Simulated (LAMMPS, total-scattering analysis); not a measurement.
**From input file to S(Q): Al22Cu58Mg20**

Aim: a model of Al22Cu58Mg20 on cooling, with the X-ray and neutron patterns it would give.

Method: classical molecular dynamics (LAMMPS) with the MEAM Al-Si-Mg-Cu-Fe potential (Jelinek et al., Phys. Rev. B 85, 245102 (2012)). Composition: Al 21.8, Cu 58.2, Mg 20.0 atom %; 400 atoms.

## The run

The step of 2 fs has to resolve the fastest vibration, that of the lightest atoms and stiffest bonds. The random start is relaxed with capped moves and melted at fixed volume, so that it is forgotten as far as a few ps allow.

Contents of in.lmp:

```
# melt and quench of Al22Cu58Mg20
units metal
atom_style atomic
boundary p p p
region box block 0 18.9005 0 18.9005 0 18.9005
create_box 3 box
mass 1 26.9815   # Al
mass 2 63.5460   # Cu
mass 3 24.3050   # Mg
create_atoms 1 random 87 514 NULL overlap 1.85 maxtry 2000
create_atoms 2 random 233 521 NULL overlap 1.85 maxtry 2000
create_atoms 3 random 80 528 NULL overlap 1.85 maxtry 2000
pair_style meam
pair_coeff * * library.meam AlS SiS MgS CuS FeS AlSiMgCuFe.meam AlS CuS MgS
neigh_modify delay 0 every 1 check yes
thermo_style custom step time temp pe press density
thermo_modify norm yes
timestep 0.002
thermo 100
minimize 1e-4 1e-4 200 2000
reset_timestep 0
velocity all create 1830 515 mom yes dist gaussian
fix lim all nve/limit 0.05
fix lan all langevin 1830 1830 0.2 516 zero yes
thermo 500
run 1000 post no
unfix lim
unfix lan
thermo 1333
fix md all nvt temp 1830 1830 0.2
run 4000 post no
unfix md
thermo 540
fix md all npt temp 1830 1290 0.2 iso 0 0 2
run 2700 post no
unfix md
thermo 1250
fix md all npt temp 1290 1290 0.2 iso 0 0 2
run 2500 post no
unfix md
print "== production at 1290 K"
dump d all custom 200 s0.traj id type xu yu zu
dump_modify d sort id format float %.3f
thermo 100
fix md all npt temp 1290 1290 0.2 iso 0 0 2
run 4000 post no
unfix md
undump d
[... 1 more blocks of the same form, at 1000 K ...]
thermo 700
fix md all npt temp 1000 300 0.2 iso 0 0 2
run 3500 post no
unfix md
thermo 1250
fix md all npt temp 300 300 0.2 iso 0 0 2
run 2500 post no
unfix md
print "== production at 300 K"
dump d all custom 200 s2.traj id type xu yu zu
dump_modify d sort id format float %.3f
thermo 100
fix md all npt temp 300 300 0.2 iso 0 0 2
run 4000 post no
unfix md
undump d
```

```console
$ lmp -in in.lmp -log none -nocite
```

```text
[a thinned log: between the lines shown up to 5 are left out unmarked, longer gaps are marked]
LAMMPS (22 Jul 2025 - Update 4)
Created orthogonal box = (0 0 0) to (18.9005 18.9005 18.9005)
Created 87 atoms
Created 233 atoms
Created 80 atoms
   Step          Time           Temp          PotEng         Press         Density
         0   0              0             -1.5837458      257999.62      4.6966205
        70   0.14           0             -2.8572569      5050.6929      4.6966205
Loop time of 0.271865 s on 1 MPI rank(s) for 70 steps with 400 atoms
Minimization stats:
  Stopping criterion = energy tolerance
  Energy initial, next-to-last, final =
     -1.58374577462471  -2.85715124514359  -2.85725693145414
  Force two-norm initial, final = 135.30274 5.981974
         0   0              1830          -2.8572569      19981.657      4.6966205
[... 7 lines left out ...]
      3999   7.998          1745.8675     -2.7020319      36966.509      4.6966205
[... 7 lines left out ...]
      7020   14.04          1474.9759     -2.749298       1400.1719      4.4818692
[... 7 lines left out ...]
     10200   20.4           1323.181      -2.7681642      1689.41        4.5355749
== production at 1290 K (one thermo line in eight is kept)
     13400   26.8           1230.0189     -2.801948      -5574.0785      4.5969846
[... 7 lines left out ...]
     15080   30.16          1151.2427     -2.8271057     -4191.6696      4.6552519
[... 7 lines left out ...]
     18150   36.3           1062.728      -2.8887826      5592.8308      4.8079665
== production at 1000 K (one thermo line in eight is kept)
     21300   42.6           971.61581     -2.8996561     -834.22788      4.8064634
[... 7 lines left out ...]
     24500   49             568.85126     -2.9814998     -5899.572       4.9291485
[... 7 lines left out ...]
     28150   56.3           312.71686     -3.0389782     -3650.1529      5.0300983
Loop time of 7.93919 s on 1 MPI rank(s) for 2500 steps with 400 atoms
== production at 300 K (one thermo line in eight is kept)
   Step          Time           Temp          PotEng         Press         Density
     28150   56.3           312.71686     -3.0389782     -3650.1529      5.0300983
     28900   57.8           288.80781     -3.0391839      207.94481      5.068092
     29700   59.4           326.50829     -3.0367718      1165.5275      5.0659494
     30500   61             315.1172      -3.0402937      600.26939      5.077375
     31300   62.6           304.73479     -3.041684      -312.45722      5.0636653
     32100   64.2           296.15814     -3.0376711     -278.37795      5.0579223
Loop time of 12.8627 s on 1 MPI rank(s) for 4000 steps with 400 atoms
```

Run time: 91 s on 1 thread of Arm Neoverse V2, on a shared host, peak memory 0.1 GiB.

## Analysis

The totals are in Faber–Ziman form. Below 4 Å⁻¹ the partials are summed on the cell's own reciprocal vectors (from 0.33 Å⁻¹) and folded with a Gaussian of σ = 0.07 Å⁻¹; above it they are transforms of g(r) out to 9.5 Å, tapered over the last 40 %. X-rays take neutral-atom form factors, neutrons coherent lengths (Al 3.449, Cu 7.718, Mg 5.375 fm). G(r) = 4πrρ₀[g(r) − 1] carries the resolution of a Lorch-windowed transform up to 30 Å⁻¹. The patterns are simulated, not measured. The potential was fitted to crystals; liquid densities are rough. Each stop is averaged over 20 or 21 frames.

```
T (K)    state  density (g/cm³)  first clear X-ray maximum (Å⁻¹)  its height (X-ray)  first clear neutron maximum (Å⁻¹)  its height (neutron)  Cu–Cu (Å)  Cu around Cu  Al–Cu (Å)      held  D over the elements, rough (10⁻⁹ m²/s)
 1290   liquid            4.570                             2.88                1.97                               2.86                  1.95       2.48          5.42       2.69  pressure                                2 to 3.9
 1000  viscous            4.798                             2.89                2.27                               2.87                  2.23       2.50          5.52       2.65  pressure                            0.49 to 0.95
  300    rigid            5.061                             2.97                2.61                               2.94                  2.54       2.46          5.38       2.67  pressure                                       -
```

X-ray S(Q):

```
Q (Å⁻¹)  1290 K  1000 K  300 K
    0.8    0.36    0.29   0.31
    1.1    0.20    0.23   0.25
    1.4    0.18    0.16   0.13
    1.7    0.15    0.13   0.13
    2.0    0.24    0.18   0.12
    2.3    0.52    0.41   0.24
    2.6    1.35    1.25   1.00
    2.9    1.97    2.27   2.55
    3.2    1.45    1.47   1.63
    3.5    1.02    0.98   0.86
    3.8    0.75    0.74   0.72
    4.1    0.69    0.66   0.58
    4.4    0.72    0.67   0.56
    4.7    0.88    0.87   0.82
    5.0    1.10    1.13   1.14
    5.3    1.22    1.27   1.33
    5.6    1.17    1.21   1.34
    5.9    1.06    1.06   1.13
    6.2    0.96    0.93   0.89
    6.5    0.90    0.86   0.78
    6.8    0.90    0.87   0.79
    7.1    0.95    0.95   0.91
    7.4    1.01    1.04   1.07
    7.7    1.05    1.08   1.13
    8.0    1.05    1.06   1.11
    8.3    1.03    1.02   1.05
    8.6    1.00    0.99   0.98
    8.9    0.98    0.97   0.94
```

At 300 K the maxima of S(Q), Q in Å⁻¹ (height), are X-ray: 2.97 (2.61), 5.46 (1.36), 7.76 (1.13); neutron: 2.94 (2.54), 5.38 (1.32), 7.61 (1.11). Its shells:

| pair | first peak (Å) | g there | first minimum (Å) | g there | neighbours | X-ray weight (f = Z) | neutron weight |
| --- | --- | --- | --- | --- | --- | --- | --- |
| Cu–Cu | 2.46 | 4.6 | 3.10 | 0.38 | 5.4 | 0.58 | 0.51 |
| Al–Cu | 2.67 | 5.9 | 3.12 | 0.20 | 6.2 Cu per Al, 2.3 Al per Cu | 0.20 | 0.17 |
| Cu–Mg | 2.80 | 4.6 | 3.26 | 0.44 | 2.1 Mg per Cu, 6.0 Cu per Mg | 0.17 | 0.24 |
| Al–Al | 2.82 | 6.3 | 3.70 | 0.63 | 4.6 | 0.02 | 0.01 |
| Al–Mg | 2.95 | 3.2 | 3.48 | 0.14 | 1.3 Mg per Al, 1.4 Al per Mg | 0.03 | 0.04 |
| Mg–Mg | 3.03 | 6.0 | 3.84 | 0.85 | 4.0 | 0.01 | 0.03 |

Bonded neighbours (only these pairs count: cutoffs Al–Al 3.7 Å, Al–Cu 3.12 Å, Al–Mg 3.48 Å, Cu–Cu 3.1 Å, Cu–Mg 3.26 Å, Mg–Mg 3.84 Å): Al: 9 0.8 %, 10 5.5 %, 11 20 %, 12 42 %, 13 26 %, 14 5.4 %; Cu: 7 0.7 %, 8 5.4 %, 9 32 %, 10 44 %, 11 17 %, 12 1.3 %; Mg: 9 2.7 %, 10 16 %, 11 31 %, 12 34 %, 13 14 %, 14 2.2 %. For Al–Al, Cu–Cu, Cu–Mg and Mg–Mg g doesn't fall to zero at the cutoff, so those shares hang on where it is put. Bond angles peak at 58°. These counts come from 15 frames.

The tapered transform alone would put 2.44 at the X-ray maximum of 2.97 Å⁻¹, where the reciprocal vectors give 2.61: a cut in r lowers sharp peaks, which is why the direct sum is used there.

**Reading.** From 1290 to 300 K the sample goes from a liquid to rigid on the time of the run, and the density goes from 4.570 to 5.061 g/cm³. The first Cu–Cu shell holds 5.4 Cu at 2.46 Å. The first Al–Cu shell holds 6.2 Cu at 2.67 Å. With 10.6 neighbours, Q₁r₁ = 7.6 (Q₁ = 2.97 Å⁻¹, r₁ = 2.55 Å from G(r)) and Q₂/Q₁ = 1.84 this is dense packing: simple liquids give about 7.7 and 1.85. The quench is many orders of magnitude faster than melt spinning, so the glass is little relaxed.

[Logs are printed without paths, hosts, clocks, repeated set-up lines and the standing remarks that a program may print on its own settings, such as how far it seeks lower states.]
